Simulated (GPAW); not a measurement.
# Dielectric function and optical constants of LiF (Griceite)

Aim: the dielectric function of LiF (Griceite), and the optical constants that follow from it.

Program: GPAW 26.7.0. Level of theory: DFT, PBE, plane-wave PAW (GPAW data sets), scalar-relativistic, RPA, optical limit. Results are calculated unless marked as measured.

**1. Starting point**

It takes space group Fm-3m (No. 225, cubic). The conventional cell has a = 4.028 Å, b = 4.028 Å, c = 4.028 Å, α = 90.00°, β = 90.00°, γ = 90.00°. Nearest to F lie 6 Li at 2.01 Å. Nearest to Li lie 6 F at 2.01 Å. Farther neighbours and most contacts between anions are not listed.

**2. Ground state**

First the ground state: is it a metal or has it a gap?

This step: DFT, PBE, plane-wave PAW (GPAW data sets), scalar-relativistic, ground state (GPAW 26.7.0).

Contents of gs.py:

```python
from ase import Atoms
from ase.dft.bandgap import bandgap
from gpaw import GPAW, PW, FermiDirac

atoms = Atoms(['F', 'Li'],
              cell=[[0.000000000000, 2.014000000000, 2.014000000000],
                    [2.014000000000, 0.000000000000, 2.014000000000],
                    [2.014000000000, 2.014000000000, 0.000000000000]],
              scaled_positions=[[0.500000000000, 0.500000000000, 0.500000000000],
                                [0.000000000000, 0.000000000000, 0.000000000000]],
              pbc=[True, True, True])
atoms.calc = GPAW(mode=PW(550), xc='PBE', kpts={'size': (10, 10, 10), 'gamma': True},
                  occupations=FermiDirac(0.05), maxiter=150, txt='gs.txt')
print('energy (eV)', atoms.get_potential_energy())
print('Fermi level (eV)', atoms.calc.get_fermi_level())
print('valence electrons', atoms.calc.get_number_of_electrons())
print('gap (eV)', bandgap(atoms.calc, output=None)[0])
print('direct gap (eV)', bandgap(atoms.calc, direct=True, output=None)[0])
atoms.calc.write('gs.gpw')
```

Started as:

```bash
$ OMP_NUM_THREADS=1 python gs.py
```

Numbers of over 12 decimals in the logs are rounded to 6 here.

The log of the run:

```text
__  _  _
 | _ |_)|_||  |
 |__||  | ||/\| - 26.7.0

Versions:
  Python: 3.12.14
  ASE:    3.29.0
  Numpy:  2.5.5
  Scipy:  1.18.1
  Libxc:  7.0.0

Input parameters:
  mode=PW(ecut=550.0),
  kpts=MonkhorstPack(size=(10, 10, 10), gamma=True),
  maxiter=150,
  occupations=Occupations(name='fermi-dirac', width=0.05, fixmagmom=False),
  xc=XC(name='PBE')

Diagonalizing LCAO Hamiltonian
Converting LCAO to pw mode

              F

       Li

Atoms  # Å, Bohr magnetons
|   | symbol |        x |        y |        z |    initial magnetic moments |
| 0 |      F | 2.014000 | 2.014000 | 2.014000 | ( 0.0000,  0.0000,  0.0000) |
| 1 |     Li | 0.000000 | 0.000000 | 0.000000 | ( 0.0000,  0.0000,  0.0000) |

Unit cell  # Å
| periodic |        x |        y |        z |  lengths |    angles |
|      yes | 0.000000 | 2.014000 | 2.014000 | 2.848226 | 60.000000 |
|      yes | 2.014000 | 0.000000 | 2.014000 | 2.848226 | 60.000000 |
|      yes | 2.014000 | 2.014000 | 0.000000 | 2.848226 | 60.000000 |

Number of symmetries: 48
Symmetry operations  # r_c * U_cc + t_c -> r_c
|    | kind |            matrix            |
|  0 |  σ   |  1, 0, 0,  1, 0,-1,  1,-1, 0 |
|  1 |  C2  |  1, 0, 0,  1,-1, 0,  1, 0,-1 |
|  2 |  E   |  1, 0, 0,  0, 1, 0,  0, 0, 1 |
|  3 |  σ   |  1, 0, 0,  0, 0, 1,  0, 1, 0 |
|  4 |  C4  |  1, 0,-1,  1, 0, 0,  1,-1, 0 |
|  5 |  S6  |  1, 0,-1,  1,-1, 0,  1, 0, 0 |
|  6 |  σ   |  1, 0,-1,  0, 1,-1,  0, 0,-1 |
|  7 |  C3  |  1, 0,-1,  0, 0,-1,  0, 1,-1 |
|  8 |  S6  |  1,-1, 0,  1, 0, 0,  1, 0,-1 |
|  9 |  C4  |  1,-1, 0,  1, 0,-1,  1, 0, 0 |
| 10 |  C3  |  1,-1, 0,  0,-1, 1,  0,-1, 0 |
| 11 |  σ   |  1,-1, 0,  0,-1, 0,  0,-1, 1 |
| 12 |  σ   |  0, 1, 0,  1, 0, 0,  0, 0, 1 |
| 13 |  C4  |  0, 1, 0,  0, 1,-1, -1, 1, 0 |
| 14 |  C3  |  0, 1, 0,  0, 0, 1,  1, 0, 0 |
| 15 |  S6  |  0, 1, 0, -1, 1, 0,  0, 1,-1 |
| 16 |  C2  |  0, 1,-1,  1, 0,-1,  0, 0,-1 |
| 17 |  σ   |  0, 1,-1,  0, 1, 0, -1, 1, 0 |
| 18 |  S4  |  0, 1,-1,  0, 0,-1,  1, 0,-1 |
| 19 |  C4  |  0, 1,-1, -1, 1, 0,  0, 1, 0 |
| 20 |  C3  |  0, 0, 1,  1, 0, 0,  0, 1, 0 |
| 21 |  σ   |  0, 0, 1,  0, 1, 0,  1, 0, 0 |
| 22 |  S6  |  0, 0, 1,  0,-1, 1, -1, 0, 1 |
| 23 |  C4  |  0, 0, 1, -1, 0, 1,  0,-1, 1 |
| 24 |  S4  |  0, 0,-1,  1, 0,-1,  0, 1,-1 |
| 25 |  C3  |  0, 0,-1,  0, 1,-1,  1, 0,-1 |
| 26 |  C2  |  0, 0,-1,  0,-1, 0, -1, 0, 0 |
| 27 |  S6  |  0, 0,-1, -1, 0, 0,  0,-1, 0 |
| 28 |  S4  |  0,-1, 1,  1,-1, 0,  0,-1, 0 |
| 29 |  C4  |  0,-1, 1,  0, 0, 1, -1, 0, 1 |
| 30 |  C2  |  0,-1, 1,  0,-1, 0,  1,-1, 0 |
| 31 |  σ   |  0,-1, 1, -1, 0, 1,  0, 0, 1 |
| 32 |  C3  |  0,-1, 0,  1,-1, 0,  0,-1, 1 |
| 33 |  S6  |  0,-1, 0,  0, 0,-1, -1, 0, 0 |
| 34 |  S4  |  0,-1, 0,  0,-1, 1,  1,-1, 0 |
| 35 |  C2  |  0,-1, 0, -1, 0, 0,  0, 0,-1 |
| 36 |  C2  | -1, 1, 0,  0, 1, 0,  0, 1,-1 |
| 37 |  S6  | -1, 1, 0,  0, 1,-1,  0, 1, 0 |
| 38 |  S4  | -1, 1, 0, -1, 0, 1, -1, 0, 0 |
| 39 |  C3  | -1, 1, 0, -1, 0, 0, -1, 0, 1 |
| 40 |  S6  | -1, 0, 1,  0, 0, 1,  0,-1, 1 |
| 41 |  C2  | -1, 0, 1,  0,-1, 1,  0, 0, 1 |
| 42 |  C3  | -1, 0, 1, -1, 1, 0, -1, 0, 0 |
| 43 |  S4  | -1, 0, 1, -1, 0, 0, -1, 1, 0 |
| 44 |  C2  | -1, 0, 0,  0, 0,-1,  0,-1, 0 |
| 45 |  i   | -1, 0, 0,  0,-1, 0,  0, 0,-1 |
| 46 |  σ   | -1, 0, 0, -1, 1, 0, -1, 0, 1 |
| 47 |  C2  | -1, 0, 0, -1, 0, 1, -1, 1, 0 |

BZ-sampling:
  Number of BZ points: 1000
  Number of IBZ points: 47

  Monkhorst-Pack size: [10, 10, 10]
  Monkhorst-Pack shift: [0.05, 0.05, 0.05]

K-points  # in reciprocal-cell coordinates
|     |                                coordinates |     weight |
|   0 | (  0.00000000,   0.00000000,   0.00000000) | 0.00100000 |
|   1 | (  0.10000000,   0.10000000,   0.00000000) | 0.00600000 |
|   2 | (  0.10000000,   0.10000000,   0.10000000) | 0.00800000 |
|   3 | (  0.20000000,   0.10000000,   0.10000000) | 0.01200000 |
|   4 | (  0.20000000,   0.20000000,   0.00000000) | 0.00600000 |
|   5 | (  0.20000000,   0.20000000,   0.10000000) | 0.02400000 |
|   6 | (  0.20000000,   0.20000000,   0.20000000) | 0.00800000 |
|   7 | (  0.30000000,   0.20000000,   0.10000000) | 0.02400000 |
|   8 | (  0.30000000,   0.20000000,   0.20000000) | 0.02400000 |
|   9 | (  0.30000000,   0.30000000,   0.00000000) | 0.00600000 |
| ... |                                            |            |
|  46 | (  0.50000000,   0.50000000,   0.50000000) | 0.00400000 |

Plane wave coefficients: 531
Cutoff: 550.0 eV

Spin-components: 1 (collinear spins)
Bands:           8
Projectors:      8
Spin-degeneracy: 2
Datatype:        complex128

Parallelization:
  kpt:    1
  domain: 1
  band:   1

Density:
  Valence electrons: 8.0
  Components: 1
  Grid points: [16 16 16]
  Charge: 0.0  # |e|

Potential:
  Grid points: [16 16 16]

species:
  F:
    name:    Fluorine
    id:
    Z:       9.0
    valence: 7
    core:    2
    charge:  0.0  # [|e|]
    compensation charges:
      type: gauss
      rc: 0.20  # [Å]
      lmax: 2
    cutoffs:
      filter: 1.14  # [Å]
      core: 0.74  # [Å]
    projectors
    | kind |    occ | energy [eV] | rcut [Å] |
    |   2s |  2.000 |     -29.898 |    0.635 |
    |   2p |  5.000 |     -11.110 |    0.635 |
    |    s |        |      -2.687 |    0.635 |
    |    p |        |      16.102 |    0.635 |
    |    d |        |       0.000 |    0.635 |

    Using partial waves for F as LCAO basis

  Li:
    name:    Lithium
    id:
    Z:       3.0
    valence: 1
    core:    2
    charge:  0.0  # [|e|]
    compensation charges:
      type: gauss
      rc: 0.33  # [Å]
      lmax: 2
    cutoffs:
      filter: 1.91  # [Å]
      core: 2.55  # [Å]
    projectors
    | kind |    occ | energy [eV] | rcut [Å] |
    |   2s |  1.000 |      -2.874 |    1.058 |
    |   2p |  0.000 |      -1.090 |    1.058 |
    |    s |        |      24.337 |    1.058 |

    Using partial waves for Li as LCAO basis

Reference energy: -2916.868605  # eV

eigensolver:
  PPCG
  Converge bands: occupied
  niter=2

density mixing:
  MSR1-Mixer
  Pratt-step length: 0.05
  Maximum mixing coefficient: 0.75
  Old densities: 10
  SVD Regularization: 0.005
  Good broyden scale: 1.0
  Trust region scale: 1.0
  Backstep threshold: 4.0
  History deletion threshold: 6.0
  Fourier metric: weight=20.0, sigma=0.015

occupation numbers:
  Fermi-Dirac:
    width: 0.0500  # eV

poisson solver:
  ecut: 4400.0  # eV

xc functional:
  name: PBE with 2 nearest neighbor stencil

convergence criteria:
- Maximum [total energy] change in last 3 cyles: 0.0005 eV / valence electron
- Maximum integral of absolute [dens]ity change: 0.0001 electrons / valence electron
- Maximum integral of absolute [eigenst]ate change: 4e-08 eV^2 / valence electron
maximum number of iterations: 150

SCF iterations
|iter     |      energy | eigst |  dens |
|iter:   1||   -9.678847 | -0.43 |       |
|iter:   2||   -9.625724 | -2.63 | -1.07 |
|iter:   3||   -9.479375 | -1.21 | -1.12 |
|iter:   4||   -9.487464 | -3.80 | -1.55 |
|iter:   5||   -9.491509 | -3.62 | -1.86 |
|iter:   6||   -9.491533 | -6.15 | -3.07 |
|iter:   7||   -9.491545c| -6.51 | -3.41 |
|iter:   8||   -9.491545c| -7.73c| -4.81c|

Converged in 8 steps
SCF loop duration: 2.699 s (0.337 s/step)
Energy contributions relative to reference atoms: (reference = -2916.868605)

Energy contributions:
  Kinetic:          12.065404
  Coulomb:         -11.857593
  Zero:              0.240701
  External:          0.000000
  Xc:               -9.940057
  Entropy:          -0.000000
  Spinorbit:         0.000000
  ----------------------------
  Free energy:      -9.491545
  Extrapolated:     -9.491545

dipole moment: (-2.308537, -2.308537, -2.308537)  # |e|*Ang

Fermi level: 2.918
Eigenvalues  # (at kpt = [0.000, 0.000, 0.000])
| band index |      eig [eV] | occ [0-2] |
|          0 |       -20.709 |     2.000 |
|          1 |        -0.679 |     2.000 |
|          2 |        -0.679 |     2.000 |
|          3 |        -0.679 |     2.000 |
|          4 |         8.391 |     0.000 |
|          5 |        23.527 |     0.000 |
|          6 |        23.527 |     0.000 |
|          7 |        23.527 |     0.000 |

Gap: 9.069 eV
Transition (v -> c):
  (s=0, k=3, n=3, [0.20, 0.10, 0.10]) -> (s=0, k=0, n=4, [0.00, 0.00, 0.00])
Direct/indirect transitions are different
Direct gap: 9.069 eV
Transition at: (s=0, k=0, n=3, [0.00, 0.00, 0.00])

--- standard output ---
energy (eV) -9.491545
Fermi level (eV) 2.917707
valence electrons 8.0
gap (eV) 9.068642
direct gap (eV) 9.069434
```

Wall time 4.5 s (1 thread of Arm Neoverse V1, shared host); peak memory 0.12 GiB.

Read-outs, printed or worked out from the files:

* energy: -9.492 eV
* Fermi energy: 2.918 eV
* gap on the k-mesh: 9.069 eV
* direct gap on the mesh: 9.069 eV
* electrons: 8

There is a gap, 9.07 eV on this mesh (points off the mesh can give less), so no carriers' term is needed.

**3. Bands for the response**

At the fixed density, many empty bands are solved on the mesh of the response, since the spectrum sums over them.

This step: DFT, PBE, plane-wave PAW (GPAW data sets), scalar-relativistic, bands at fixed density (GPAW 26.7.0).

Contents of nscf.py:

```python
from ase.dft.bandgap import bandgap
from gpaw import GPAW, FermiDirac

calc = GPAW('gs.gpw').fixed_density(kpts={'size': (15, 15, 15), 'gamma': True}, nbands=23, convergence={'bands': 17},
                                    occupations=FermiDirac(0.001), txt='nscf.txt')
print('gap (eV)', bandgap(calc, output=None)[0])
print('direct gap (eV)', bandgap(calc, direct=True, output=None)[0])
print('top band over the Fermi level (eV)', min(calc.get_eigenvalues(kpt=k)[16] for k in range(len(calc.get_ibz_k_points()))) - calc.get_fermi_level())
calc.write('full.gpw', mode='all')
```

Started as:

```bash
$ OMP_NUM_THREADS=1 python nscf.py
```

The log of the run:

```text
Diagonalizing LCAO Hamiltonian
Converting LCAO to pw mode
convergence criteria:
- Maximum integral of absolute [eigenst]ate change: 4e-08 eV^2 / valence electron
maximum number of iterations: 150

SCF iterations
|iter     |      energy | eigst |  dens |
|iter:   1||             | +3.20 |       |
|iter:   2||             | +1.48 |       |
|iter:   3||             | -0.99 |       |
|iter:   4||             | -2.66 |       |
|iter:   5||             | -4.61 |       |
|iter:   6||             | -5.98 |       |
|iter:   7||             | -7.47c|       |
SCF steps: 7
  __  _  _
 | _ |_)|_||  |
 |__||  | ||/\| - 26.7.0

Versions:
  Python: 3.12.14
  ASE:    3.29.0
  Numpy:  2.5.5
  Scipy:  1.18.1
  Libxc:  7.0.0

Input parameters:
  mode=PW(ecut=550.0),
  convergence={'bands': 17},
  gpts=array([16, 16, 16]),
  kpts=MonkhorstPack(size=(15, 15, 15), gamma=True),
  maxiter=150,
  nbands=23,
  occupations=Occupations(name='fermi-dirac', width=0.001, fixmagmom=False),
  parallel={},
  xc=XC(name='PBE')

--- standard output ---
gap (eV) 9.065443
direct gap (eV) 9.069434
top band over the Fermi level (eV) 39.113269
```

Elapsed: 18 s, on 1 thread; peak memory 0.16 GiB.

This step gave:

| Quantity | Value |
| --- | --- |
| gap on the k-mesh | 9.065 eV |

**4. Dielectric function, RPA**

Transitions between filled and empty bands, summed over the zone, give the optical response, so mesh, band count and broadening shape it.

The induced potential is part of this response.

This step: DFT, PBE, plane-wave PAW (GPAW data sets), scalar-relativistic, RPA, optical limit (GPAW 26.7.0).

Contents of df.py:

```python
from gpaw.response.df import DielectricFunction

df = DielectricFunction('full.gpw', frequencies={'type': 'nonlinear', 'domega0': 0.03, 'omega2': 8},
                        ecut=50,
                        eta=0.12,
                        nbands=17,
                        txt='df.txt')
for direction in ['x']:
    df.get_dielectric_function(xc='RPA', direction=direction, filename=f'df_{direction}.csv')
```

Started as:

```bash
$ OMP_NUM_THREADS=1 python df.py
```

The log of the run:

```text
Using integrator: PointIntegrator
NonLinearFrequencyDescriptor(from 0.000 to 71.584 eV, 508 points)
Nonperiodic BCs:  [False False False]
Using integrator: PointIntegrator
NonLinearFrequencyDescriptor(from 0.000 to 71.584 eV, 508 points)
Nonperiodic BCs:  [False False False]

Calculating chi0 body with:
    Ground state adapter containing:
    Number of spins: 1
    Number of kpoints: 3375
    Number of irreducible kpoints: 120
    Number of completely occupied states: 4
    Number of partially occupied states: 4

    Linear response parametrization:
    q_c: [0.0, 0.0, 0.0]
    Number of frequency points: 508
    Planewave cutoff: 50.0
    Number of bands: 17
    Number of planewaves: 15
    Broadening (eta): 0.12

Integrating chi0 body.

Symmetries of q_c:
    Direct symmetries (Uq -> q): 48
    Indirect symmetries (TUq -> q): 0
In total 48 allowed symmetries.

120 groups of equivalent kpoints. 96.444444% reduction.

Integral kind: spectral function

Calculating chi0 optical extensions with:
    Ground state adapter containing:
    Number of spins: 1
    Number of kpoints: 3375
    Number of irreducible kpoints: 120
    Number of completely occupied states: 4
    Number of partially occupied states: 4

    Linear response parametrization:
    Number of frequency points: 508
    Planewave cutoff: 50.0
    Number of bands: 17
    Number of planewaves: 15
    Broadening (eta): 0.12
Integrating chi0 head and wings.

Symmetries of q_c:
    Direct symmetries (Uq -> q): 48
    Indirect symmetries (TUq -> q): 0
In total 48 allowed symmetries.

120 groups of equivalent kpoints. 96.444444% reduction.

Integral kind: spectral function wings
```

Elapsed: 4 s, on 1 thread; peak memory 0.17 GiB.

This step gave:

```
electronic dielectric constant ε∞, mean over x, y and z (by symmetry where fewer were run) : 1.930
main peak of Im epsilon, first axis                                                        : 11.26 eV
```

Some rows of df_x.csv (energy; Re and Im without local fields; Re and Im with them):

```text
0.000000, 2.003163, 0.000000, 1.930237, 0.000000
0.429336, 2.003994, 0.000465, 1.931014, 0.000435
0.878195, 2.006652, 0.000958, 1.933500, 0.000896
1.347938, 2.011436, 0.001491, 1.937976, 0.001395
1.840057, 2.018735, 0.002076, 1.944806, 0.001943
2.356191, 2.029055, 0.002734, 1.954471, 0.002561
2.898142, 2.043080, 0.003493, 1.967617, 0.003276
3.467895, 2.061748, 0.004395, 1.985135, 0.004127
4.067647, 2.086389, 0.005503, 2.008293, 0.005177
4.699832, 2.118966, 0.006924, 2.038974, 0.006528
5.367152, 2.162529, 0.008843, 2.080113, 0.008364
6.072622, 2.222148, 0.011622, 2.136622, 0.011040
6.819608, 2.307139, 0.016071, 2.217589, 0.015356
7.611886, 2.437563, 0.024487, 2.342758, 0.023606
8.453705, 2.672918, 0.047923, 2.571364, 0.046921
9.349861, 3.130635, 0.424899, 3.019261, 0.429712
10.305790, 3.322739, 0.923489, 3.177234, 0.925195
11.327680, 2.334366, 2.442071, 2.174302, 2.387892
12.422601, 1.194296, 1.673003, 1.045988, 1.606980
13.598673, 1.137373, 0.969151, 0.982741, 0.898981
```

Values under the direct gap are tails of Lorentzian lines. The Im ε, E ∥ x by photon energy; read off at these points:

photon energy (eV), Im ε, E ∥ x and a bar:
```
     0.00       0.00 
     0.50       0.00 
     1.00       0.00 
     1.50       0.00 
     2.00       0.00 
     2.50       0.00 
     3.00       0.00 
     3.50       0.00 
     4.00       0.01 
     4.50       0.01 
     5.00       0.01 
     5.50       0.01 
     6.00       0.01 
     6.50       0.01 
     7.00       0.02 
     7.50       0.02 
     8.00       0.03 
     8.50       0.05 #
     9.00       0.14 ##
     9.50       0.53 ######
    10.00       0.92 ###########
    10.50       1.31 ################
    11.00       2.25 ###########################
    11.25       2.46 ##############################
    11.50       2.30 ############################
    12.00       1.96 ########################
    12.50       1.41 #################
    12.75       1.62 ####################
    13.00       1.27 ###############
    13.50       1.05 #############
```

Table of Re ε, E ∥ x by photon energy:

```tsv
photon energy (eV)	Re ε, E ∥ x
0.0	1.93
0.5	1.93
1.0	1.93
1.5	1.94
2.0	1.95
2.5	1.96
3.0	1.97
3.5	1.99
4.0	2.01
4.5	2.03
5.0	2.06
5.5	2.09
6.0	2.13
6.5	2.18
7.0	2.24
7.5	2.32
8.0	2.43
8.5	2.59
9.0	2.89
9.5	3.06
10.0	3.10
10.5	3.19
11.0	3.02
11.5	2.05
12.0	1.43
12.5	1.16
13.0	1.14
13.5	0.868
```

The loss function −Im 1/ε at q → 0, E ∥ x has structure finer than the step of the table below, so its rows give means over 0.5 eV, whole bins alone (the curve runs from 0 to 14.0 eV). Peaks (eV: height): 12.42: 0.437, 13.51: 0.568.

Values under the direct gap are tails of Lorentzian lines. Loss function −Im 1/ε at q → 0, E ∥ x against energy loss; means over each step:

```tsv
energy loss (eV)	loss function −Im 1/ε at q → 0, E ∥ x
0.5	1.4e-4
1.0	2.7e-4
1.5	4.2e-4
2.0	5.6e-4
2.5	7.2e-4
3.0	8.8e-4
3.5	0.00106
4.0	0.00126
4.5	0.00148
5.0	0.00173
5.5	0.00202
6.0	0.00237
6.5	0.00279
7.0	0.00335
7.5	0.00411
8.0	0.00527
8.5	0.00757
9.0	0.0199
9.5	0.0555
10.0	0.0825
10.5	0.104
11.0	0.155
11.5	0.252
12.0	0.320
12.5	0.393
13.0	0.426
13.5	0.496
```

The reflectivity at normal incidence, E ∥ x has structure finer than the step of the table below, so its rows give means over 0.5 eV, whole bins alone (the curve runs from 0 to 14.0 eV). Peaks (eV: height): 11.25: 13.1, 12.75: 8.68, 13.34: 7.60.

The reflectivity at normal incidence, E ∥ x by photon energy; means over each step:

```tsv
photon energy (eV)	reflectivity at normal incidence, E ∥ x (%)
0.5	2.66
1.0	2.67
1.5	2.70
2.0	2.73
2.5	2.77
3.0	2.82
3.5	2.89
4.0	2.97
4.5	3.06
5.0	3.18
5.5	3.32
6.0	3.49
6.5	3.70
7.0	3.97
7.5	4.31
8.0	4.78
8.5	5.48
9.0	6.74
9.5	7.71
10.0	8.42
10.5	9.70
11.0	12.2
11.5	11.9
12.0	10.5
12.5	8.54
13.0	7.10
13.5	5.60
```

The refractive index n and extinction k by photon energy:

```tsv
photon energy (eV)	n	k
0.0	1.39	0
0.5	1.39	1.8e-4
1.0	1.39	3.7e-4
1.5	1.39	5.6e-4
2.0	1.40	7.6e-4
2.5	1.40	9.8e-4
3.0	1.40	0.00122
3.5	1.41	0.00148
4.0	1.42	0.00178
4.5	1.42	0.00213
5.0	1.43	0.00254
5.5	1.45	0.00304
6.0	1.46	0.00367
6.5	1.48	0.00449
7.0	1.50	0.00560
7.5	1.52	0.00723
8.0	1.56	0.00991
8.5	1.61	0.0154
9.0	1.70	0.0419
9.5	1.76	0.150
10.0	1.78	0.258
10.5	1.82	0.359
11.0	1.84	0.610
11.5	1.60	0.719
12.0	1.39	0.707
12.5	1.22	0.576
13.0	1.19	0.533
13.5	1.06	0.498
```

Optical constants at common wavelengths, from n + ik = √ε:

```tsv
wavelength (nm)	n	k	R (%)	1/α
1550	1.39	0.000	2.7	420 µm
800	1.39	0.001	2.7	110 µm
532	1.40	0.001	2.8	47 µm
405	1.40	0.001	2.8	26 µm
365	1.41	0.001	2.9	20 µm
308	1.42	0.002	3.0	14 µm
193	1.47	0.004	3.7	3.5 µm
```

Below the direct gap, k and the depth come from the tails of the Lorentzian lines, not from transitions.

**5. Outcome**

- electronic dielectric constant ε∞, mean over x, y and z (by symmetry where fewer were run) (RPA): 1.93
- main peak of Im epsilon, first axis: 11.3 eV

In words: At this level (PBE, RPA) LiF has ε∞ = 1.93 and n = 1.39 at 1550 nm, and Im ε peaks at 11.3 eV. On the mesh the gap is 9.07 eV and the least direct gap 9.07 eV. Local fields change the static value along x from 2.00 to 1.93 (-4 %). Distinct maxima of Im ε, read by a parabola through the highest points, lie at 11.26 eV (2.5), 11.54 eV (2.4), 12.73 eV (1.6) and 13.25 eV (1.4). Excitons and phonon-assisted transitions are missing; PBE gaps are as a rule too small, which pulls the onset down and ε∞ up. The sum runs over mesh points, so small or evenly spaced maxima can still be ripples of the mesh. In this version of GPAW the matrix elements of the optical limit are incomplete, which can lower ε − 1 by up to a tenth where first-row anions or d states rule, and shift it by more in d metals.

[Machine, clock and banner lines and Python warnings are left out of the logs.]

[Logs are printed without paths, hosts, clocks, repeated set-up lines and the standing remarks that a program may print on its own settings, such as how far it seeks lower states.]

[Hosts, paths, dates, database ids (printed as entryN), source tags and the programs' standing remarks are cut or masked in the printed files.]
